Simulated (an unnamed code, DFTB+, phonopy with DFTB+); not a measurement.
# Na2PdC2 (P-3m1): cheap methods against DFT phonons

Aim: how near do cheap force models come to DFT for the phonons of Na2PdC2 (P-3m1)?

Calculated with the unnamed code; DFT PBEsol, scalar-relativistic, plane waves, PAW (first level).

## 1. The starting structure

It takes space group P-3m1 (No. 164, trigonal). Conventional cell: a = 4.512 Å, b = 4.512 Å, c = 5.283 Å, α = 90.00°, β = 90.00°, γ = 120.00°. Nearest to Na lie 6 C at 2.66 to 3.16 Å and 3 Pd at 3.00 Å. Nearest to Pd lie 2 C at 2.01 Å. Nearest to C lie 1 C at 1.27 Å and 1 Pd at 2.01 Å and 6 Na at 2.66 to 3.16 Å. Farther neighbours are not listed.

As a file:

```cif
data_structure
_symmetry_space_group_name_H-M 'P 1'
_symmetry_Int_Tables_number 1
_cell_length_a 4.5121
_cell_length_b 4.5121
_cell_length_c 5.2830
_cell_angle_alpha 90.000
_cell_angle_beta 90.000
_cell_angle_gamma 120.000
_cell_volume 93.15
loop_
_atom_site_label
_atom_site_type_symbol
_atom_site_fract_x
_atom_site_fract_y
_atom_site_fract_z
_atom_site_occupancy
Na1 Na 0.33333 0.66667 0.72010 1
Na2 Na 0.66667 0.33333 0.27990 1
Pd3 Pd 0.00000 0.00000 0.00000 1
C4 C 0.00000 0.00000 0.62008 1
C5 C 0.00000 0.00000 0.37992 1
```

## 2. A probe with smearing

A cheap run with smearing and empty bands tells whether the crystal has a gap, which sets the smearing width and the k meshes later on.

input.yaml reads:

```yaml
crystal:
  lattice:
    - [4.51209822, 0.0, 0.0]
    - [-2.25604911, 3.90759168, 0.0]
    - [0.0, 0.0, 5.283001]
  atoms:
    - { symbol: Na, position: [0.33333333, 0.66666667, 0.720101] }
    - { symbol: Na, position: [0.66666667, 0.33333333, 0.279899] }
    - { symbol: Pd, position: [0.0, 0.0, 0.0] }
    - { symbol: C, position: [0.0, 0.0, 0.62008] }
    - { symbol: C, position: [0.0, 0.0, 0.37992] }
kpoints:
  mp_grid: { grid: [6, 6, 4] }
hamiltonian:
  xc: pbesol
scf:
  occupations: { method: gaussian, width: 0.1 }
output:
  forces: true
  stress: true
  eigenvalues: true
```

Started as:

```bash
> dft run input.yaml --threads 2 --pin off --max-ram 5120MiB --backend cpu --events-out ev --progress --plain --runs-dir out
```

Numbers of over 12 decimals in the logs are rounded to 6 here.

Output:

```text
Engine: dft, x86_64-unknown-linux-gnu
Pseudopotentials: kind: paw
Pseudopotential: Na, paw, valence charge 9, recommended cutoff 420 eV (normal), Na.paw
Pseudopotential: Pd, paw, valence charge 18, recommended cutoff 420 eV (normal), Pd.paw
Pseudopotential: C, paw, valence charge 4, recommended cutoff 420 eV (normal), C.paw
Functional definition: PBEsol
  exchange = pbesol_x
  correlation = pbesol_c
Crystal: 5 atoms, lattice volume = 93.147 Å³
Basis set: ecut = 420 eV, 1835 PW (Γ), exchange–correlation on 64×64×72 points (8 copies of the dense FFT grid, shifted against one another)
Bands: 27, of which v1, the nominal top of the filled ones, is band 22 counted from 1 (21 counted from 0)
Symmetry: 12 space group operations
Space group: P-3m1 (ITA 164), of the structure as read, at distance tolerance 4.5e-5 Å
k-points: 24 of 144
Non-local potential: Na, projectors of the file, l = 0: 3, l = 1: 2, l = 2: 1
[...]
--- Forces (eV/Å), atoms counted from 1 ---
  atom   1  Na     0.00000000    -0.00000000     0.01714971
  atom   2  Na     0.00000000     0.00000000    -0.01714971
  atom   3  Pd     0.00000000     0.00000000     0.00000000
  atom   4  C      0.00000000     0.00000000     0.23915009
  atom   5  C      0.00000000    -0.00000000    -0.23915009
  max |Σ_I F_I| component: 2.78e-17 eV/Å
--- Stress (GPa, compression-positive) ---
       -1.072950      -0.000000      -0.000000
       -0.000000      -1.072950      -0.000000
       -0.000000      -0.000000      -4.141339
  P = ⅓ Tr σ = -2.0957 GPa (-20.957 kbar)
--- Band table (eV; the first three rows and the last of 24) ---
  k-point 0: bands = [... 18 lower, 2.6273, 2.6273, 3.3390, 3.3390, 8.6967, 10.4834, 10.4834, 10.5363, ... 1 higher]
  k-point 1: bands = [... 18 lower, 3.3356, 3.3356, 3.6710, 3.6710, 8.2821, 9.2077, 9.2077, 9.8885, ... 1 higher]
  k-point 2: bands = [... 18 lower, 3.3417, 3.3417, 4.4932, 4.4932, 8.0487, 8.1305, 8.1305, 9.2013, ... 1 higher]
  k-point 23: bands = [... 18 lower, 3.3739, 4.0589, 4.2981, 4.2981, 6.1654, 6.1654, 10.4907, 10.4907, ... 1 higher]
[key lines of the parts left out:]
SCF converged after 7 iterations
Free energy (F): -10351.266639 eV
Fermi energy:    4.896137 eV
```

Elapsed: 1.4 s, on 2 threads of Intel Xeon Platinum 8488C (Sapphire Rapids), shared host; peak memory 0.43 GiB.

Worked out from the results:

| Item | Value |
| --- | --- |
| pressure | -2.096 GPa |
| gap on the k-mesh | 0.8039 eV |
| volume per atom | 18.63 Å³ |

A gap of 0.80 eV opens on this mesh, so the crystal is taken as an insulator; the start stands at -2.1 GPa.

## 3. Relaxation

Harmonic phonons need atoms free of forces, and the cell at zero pressure is wanted, so the reference level first brings cell and atoms to rest.

input.yaml, the sections that differ from step 2:

```yaml
kpoints:
  mp_grid: { grid: [6, 6, 6] }
scf:
  occupations: { method: gaussian, width: 0.02 }
relax:
  adjacent_minimum: "off"
  f_tol: 0.005
  max_steps: 80
  cell: { stress_tol: 0.05 }
# crystal, hamiltonian, output: as in step 2
```

Output:

```text
[...]
Crystal: 5 atoms, lattice volume = 93.147 Å³
Basis set: ecut = 420 eV, 1835 PW (Γ), exchange–correlation on 64×64×72 points (8 copies of the dense FFT grid, shifted against one another)
Bands: 27, of which v1, the nominal top of the filled ones, is band 22 counted from 1 (21 counted from 0)
Symmetry: 12 space group operations
[...]
k-points: 34 of 216
[...]
SCF iter   1: F=—  HF=-10351.284105 eV  |F-HF|=—  |Δ(HF+E_count)|=         —  Δρ=5.07e-3  dr2=3.09e-2  ethr=1.77e-3  ⟨swp⟩=5.9  Hψ=3728  notcnv=0
[...]
SCF iter   7: F=-10351.276580 eV  HF=-10351.276580 eV  |F-HF|=7.91e-8  |Δ(HF+E_count)|=   1.15e-6  Δρ=6.10e-6  dr2=3.92e-8  ethr=2.27e-10  ⟨swp⟩=7.0  Hψ=4426  notcnv=0
SCF 1 converged in 7 iterations: F = -10351.276580 eV  dr2 = 3.92e-8
[...]
relax step   1: F+E_penalty+E_count = -10351.27657969 eV  Δ(F+E_penalty+E_count) = +0.000e0 eV  max|allowed force component| = 3.118e-1 eV/Å  Δτ_max = 0.0000 Å  P = -2.141 GPa  Ω = 93.147 Å³  (7 SCF iters, dr2 threshold 1.00e-7 eV, accepted)
[...]
relax step   2: F+E_penalty+E_count = -10351.30369252 eV  Δ(F+E_penalty+E_count) = -2.711e-2 eV  max|allowed force component| = 1.283e-1 eV/Å  Δτ_max = 0.0208 Å  P = -0.290 GPa  Ω = 89.908 Å³  energy of the carried Pulay correction = +2.501e-3 eV  (7 SCF iters, dr2 threshold 5.00e-7 eV, accepted)
[...]
relax step   4: F+E_penalty+E_count = -10351.30592372 eV  Δ(F+E_penalty+E_count) = -2.546e-4 eV  max|allowed force component| = 1.932e-2 eV/Å  Δτ_max = 0.0133 Å  P = +0.017 GPa  Ω = 89.599 Å³  energy of the carried Pulay correction = +2.744e-3 eV  (5 SCF iters, dr2 threshold 2.74e-7 eV, accepted)
[...]
relax step   6: F+E_penalty+E_count = -10351.30352994 eV  Δ(F+E_penalty+E_count) = +2.364e-3 eV  max|allowed force component| = 6.162e-3 eV/Å  Δτ_max = 0.0000 Å  P = -0.027 GPa  Ω = 89.645 Å³  stress off target by 2.83e-2 GPa  SCF on the basis re-selected at this cell (its energy is not comparable with the rows above)  (6 SCF iters)
[...]
relax step   8: F+E_penalty+E_count = -10351.30353021 eV  Δ(F+E_penalty+E_count) = -6.548e-10 eV  max|allowed force component| = 2.035e-3 eV/Å  Δτ_max = 0.0000 Å  P = -0.032 GPa  Ω = 89.645 Å³  stress off target by 3.87e-2 GPa  SCF on the basis re-selected at this cell (its energy is not comparable with the rows above)  (5 SCF iters)
basis re-selected at this cell: Δ(F+E_penalty+E_count) = -6.548e-10 eV, ΔP = +0.000 GPa vs the last step (what re-selecting the basis moved, of the pressure what is left beyond the Pulay correction that the steps carried, after the strain that the cell walked since its last selection, with what the two solves' SCF thresholds leave and, on support functions, any second-order correction that the steps lacked; it is no  [...]
SCF converged after 5 iterations
Free energy (F): -10351.303530 eV
[...]
Internal energy: -10351.303530 eV  (E = F + TS)
E sigma→0 (E₀):  -10351.303530 eV
Fermi energy:    5.213414 eV
[...]
--- Forces (eV/Å), atoms counted from 1 ---
  atom   1  Na     0.00000000    -0.00000000    -0.00001414
  atom   2  Na    -0.00000000     0.00000000     0.00001414
  atom   3  Pd    -0.00000000     0.00000000     0.00000000
  atom   4  C     -0.00000000     0.00000000    -0.00203474
  atom   5  C      0.00000000    -0.00000000     0.00203474
  max |Σ_I F_I| component: 2.89e-19 eV/Å
--- Stress (GPa, compression-positive) ---
       -0.027995      -0.000000       0.000000
       -0.000000      -0.027995      -0.000000
        0.000000      -0.000000      -0.038741
  P = ⅓ Tr σ = -0.0316 GPa (-0.316 kbar)
--- Band table (eV; the first three rows and the last of 34) ---
  k-point 0: bands = [... 18 lower, 2.8061, 2.8061, 3.5827, 3.5827, 9.1500, 10.9208, 10.9208, 11.1613, ... 1 higher]
  k-point 1: bands = [... 18 lower, 3.4912, 3.4912, 3.5974, 3.5974, 8.9095, 10.1872, 10.1872, 10.8152, ... 1 higher]
  k-point 2: bands = [... 18 lower, 3.5835, 3.5835, 4.3885, 4.3885, 8.5773, 9.0251, 9.0251, 10.1732, ... 1 higher]
  k-point 33: bands = [... 18 lower, 3.6201, 4.3651, 4.6333, 4.6333, 6.4667, 6.4667, 10.9565, 10.9565, ... 1 higher]
--- Relaxed structure (6 steps of the walk, 6 accepted, 2 SCFs on fresh bases) ---
  F+E_penalty+E_count = -10351.30353021 eV   max|allowed force component| = 2.035e-3 eV/Å   (the final SCF, on the basis selected at the relaxed cell)
  cell:  # Å, volume = 89.6445 Å³
    - [4.454802, 0, 0]
    - [-2.227401, 3.857972, -3.6707561250853015e-18]
    - [0, -4.9628031433440764e-18, 5.215983]
  atoms:
    - { symbol: Na, position: [0.333333, 0.666667, 0.719678] }
    - { symbol: Na, position: [0.666667, 0.333333, 0.280322] }
    - { symbol: Pd, position: [0, 0, 1.3134379311885859e-19] }
    - { symbol: C, position: [0, 0, 0.621488] }
    - { symbol: C, position: [0, 0, 0.378512] }
```

The job ended after 14 s (2 threads; peak memory 0.48 GiB).

Step by step:

```tsv
step	energy less that of the first step (eV)	largest force component (eV/Å)	pressure (GPa)	volume (Å³)
1	0.0000	0.3118	-2.14	93.15
2	-0.0271	0.1283	-0.29	89.91
3	-0.0291	0.0662	0.12	89.37
4	-0.0293	0.0193	0.02	89.60
5	-0.0293	0.0045	0.00	89.64
6*	-0.0269	0.0062	-0.03	89.64
7	-0.0269	0.0020	-0.03	89.64
8*	-0.0269	0.0020	-0.03	89.64
```

Relaxation steps marked * repeat the geometry before them on a plane-wave basis chosen anew for their cell, so energy and pressure can jump there.

Forces are held to the 12 operations that the run works with; a distortion that breaks them can't arise in this run.

```tsv
conventional cell, symmetrised	before	after	change
a (Å)	4.512	4.455	-1.3 %
b (Å)	4.512	4.455	-1.3 %
c (Å)	5.283	5.216	-1.3 %
volume (Å³/atom)	18.63	17.93	-3.8 %
```

Final coordinates:

```xyz
5
Lattice="4.4548 0.0000 0.0000 -2.2274 3.8580 0.0000 0.0000 0.0000 5.2160" Properties=species:S:1:pos:R:3 pbc="T T T"
Na    0.0000    2.5720    3.7538
Na    2.2274    1.2860    1.4622
Pd    0.0000    0.0000    0.0000
C     0.0000    0.0000    3.2417
C     0.0000    0.0000    1.9743
```

Numbers from this step:

```
pressure          : -0.03158 GPa
gap on the k-mesh : 0.7232 eV
volume per atom   : 17.93 Å³
```

## 4. Tight relaxation

Linear response wants forces and stress near zero, so the relaxation is tightened. Mesh or smearing change with it, which can move the cell a little.

input.yaml reads:

```yaml
crystal:
  lattice:
    - [4.4548021385, 0.0, 0.0]
    - [-2.2274010692, 3.8579718208, 0.0]
    - [0.0, 0.0, 5.2159833819]
  atoms:
    - { symbol: Na, position: [0.3333333333, 0.6666666667, 0.7196778522] }
    - { symbol: Na, position: [0.6666666667, 0.3333333333, 0.2803221478] }
    - { symbol: Pd, position: [0.0, 0.0, 0.0] }
    - { symbol: C, position: [0.0, 0.0, 0.6214884571] }
    - { symbol: C, position: [0.0, 0.0, 0.3785115429] }
kpoints:
  mp_grid: { grid: [6, 6, 6] }
hamiltonian:
  xc: pbesol
scf:
  occupations: { method: fixed }
output:
  forces: true
  stress: true
  eigenvalues: true
relax:
  adjacent_minimum: "off"
  f_tol: 0.001
  max_steps: 60
  cell: { stress_tol: 0.01 }
```

Output:

```text
[...]
Crystal: 5 atoms, lattice volume = 89.645 Å³
Basis set: ecut = 420 eV, 1763 PW (Γ), exchange–correlation on 60×60×72 points (8 copies of the dense FFT grid, shifted against one another)
Bands: 27, of which v1, the nominal top of the filled ones, is band 22 counted from 1 (21 counted from 0)
Symmetry: 12 space group operations
[...]
k-points: 34 of 216
[...]
SCF iter   1: F=—  HF=-10351.311769 eV  |F-HF|=—  |Δ(HF+E_count)|=         —  Δρ=5.39e-3  dr2=3.20e-2  ethr=1.77e-3  ⟨swp⟩=4.7  Hψ=3231  notcnv=0  defer=80
[...]
SCF iter   7: F=-10351.303530 eV  HF=-10351.303530 eV  |F-HF|=6.73e-8  |Δ(HF+E_count)|=   4.42e-7  Δρ=7.62e-6  dr2=4.15e-8  ethr=2.27e-10  ⟨swp⟩=10.1  Hψ=4591  notcnv=0
SCF 1 converged in 7 iterations: F = -10351.303530 eV  dr2 = 4.15e-8
[...]
relax step   1: F+E_penalty+E_count = -10351.30353019 eV  Δ(F+E_penalty+E_count) = +0.000e0 eV  max|allowed force component| = 1.941e-3 eV/Å  Δτ_max = 0.0000 Å  P = -0.032 GPa  Ω = 89.645 Å³  (7 SCF iters, dr2 threshold 1.00e-7 eV, accepted)
[...]
relax step   2: F+E_penalty+E_count = -10351.30358507 eV  Δ(F+E_penalty+E_count) = -5.488e-5 eV  max|allowed force component| = 1.236e-3 eV/Å  Δτ_max = 0.0001 Å  P = -0.005 GPa  Ω = 89.584 Å³  energy of the carried Pulay correction = +4.841e-5 eV  (5 SCF iters, dr2 threshold 3.68e-9 eV, accepted)
[...]
relax step   4: F+E_penalty+E_count = -10351.30355835 eV  Δ(F+E_penalty+E_count) = +3.840e-5 eV  max|allowed force component| = 2.523e-4 eV/Å  Δτ_max = 0.0000 Å  P = -0.000 GPa  Ω = 89.570 Å³  stress off target by 1.03e-3 GPa  SCF on the basis re-selected at this cell (its energy is not comparable with the rows above)  (6 SCF iters)
[...]
SCF converged after 6 iterations
Free energy (F): -10351.303558 eV
[...]
Internal energy: -10351.303558 eV  (E = F + TS)
E sigma→0 (E₀):  -10351.303558 eV
Fermi energy:    4.858630 eV
[...]
--- Forces (eV/Å), atoms counted from 1 ---
  atom   1  Na    -0.00000000     0.00000000     0.00025229
  atom   2  Na     0.00000000     0.00000000    -0.00025229
  atom   3  Pd     0.00000000    -0.00000000     0.00000000
  atom   4  C      0.00000000     0.00000000     0.00006468
  atom   5  C     -0.00000000    -0.00000000    -0.00006468
  max |Σ_I F_I| component: 8.67e-19 eV/Å
--- Stress (GPa, compression-positive) ---
       -0.001029      -0.000000      -0.000000
       -0.000000      -0.001029       0.000000
       -0.000000       0.000000       0.000969
  P = ⅓ Tr σ = -0.0004 GPa (-0.004 kbar)
--- Band table (eV; the first three rows and the last of 34) ---
  k-point 0: bands = [... 18 lower, 2.8124, 2.8124, 3.5892, 3.5892, 9.1595, 10.9285, 10.9285, 11.1716, ... 1 higher]
  k-point 1: bands = [... 18 lower, 3.4977, 3.4977, 3.6040, 3.6040, 8.9191, 10.1954, 10.1954, 10.8257, ... 1 higher]
  k-point 2: bands = [... 18 lower, 3.5901, 3.5901, 4.3951, 4.3951, 8.5872, 9.0333, 9.0333, 10.1833, ... 1 higher]
  k-point 33: bands = [... 18 lower, 3.6267, 4.3730, 4.6397, 4.6397, 6.4742, 6.4742, 10.9674, 10.9674, ... 1 higher]
--- Relaxed structure (3 steps of the walk, 3 accepted, 1 SCFs on fresh bases) ---
[...]
cell:  # Å, volume = 89.5697 Å³
    - [4.453086, -2.8856270997785877e-11, 0]
    - [-2.226543, 3.856486, 0]
    - [0, 0, 5.215647]
  atoms:
    - { symbol: Na, position: [0.333333, 0.666667, 0.719609] }
    - { symbol: Na, position: [0.666667, 0.333333, 0.280391] }
    - { symbol: Pd, position: [0, 0, 0] }
    - { symbol: C, position: [0, 0, 0.621489] }
    - { symbol: C, position: [0, 0, 0.378511] }
```

It took 6.6 s on 2 threads; peak memory 0.47 GiB; 12 s of CPU time.

Little changed from the start: no atom moved by 0.005 Å and no cell edge by 0.1 %.

Numbers from this step:

```yaml
pressure: -3.63e-4 GPa
gap_on_the_k_mesh: 0.7231 eV
volume_per_atom: 17.91 Å³
```

The pressure is down to 3.6e-4 GPa, small enough for phonons.

[end of part 1 of 4]

[Host names and launcher messages were left out of these logs when they were recorded.]

[Logs are printed without paths, hosts, clocks, repeated set-up lines and the standing remarks that a program may print on its own settings, such as how far it seeks lower states.]

[Hosts, paths, dates, database ids (printed as entryN), source tags and the programs' standing remarks are cut or masked in the printed files.]
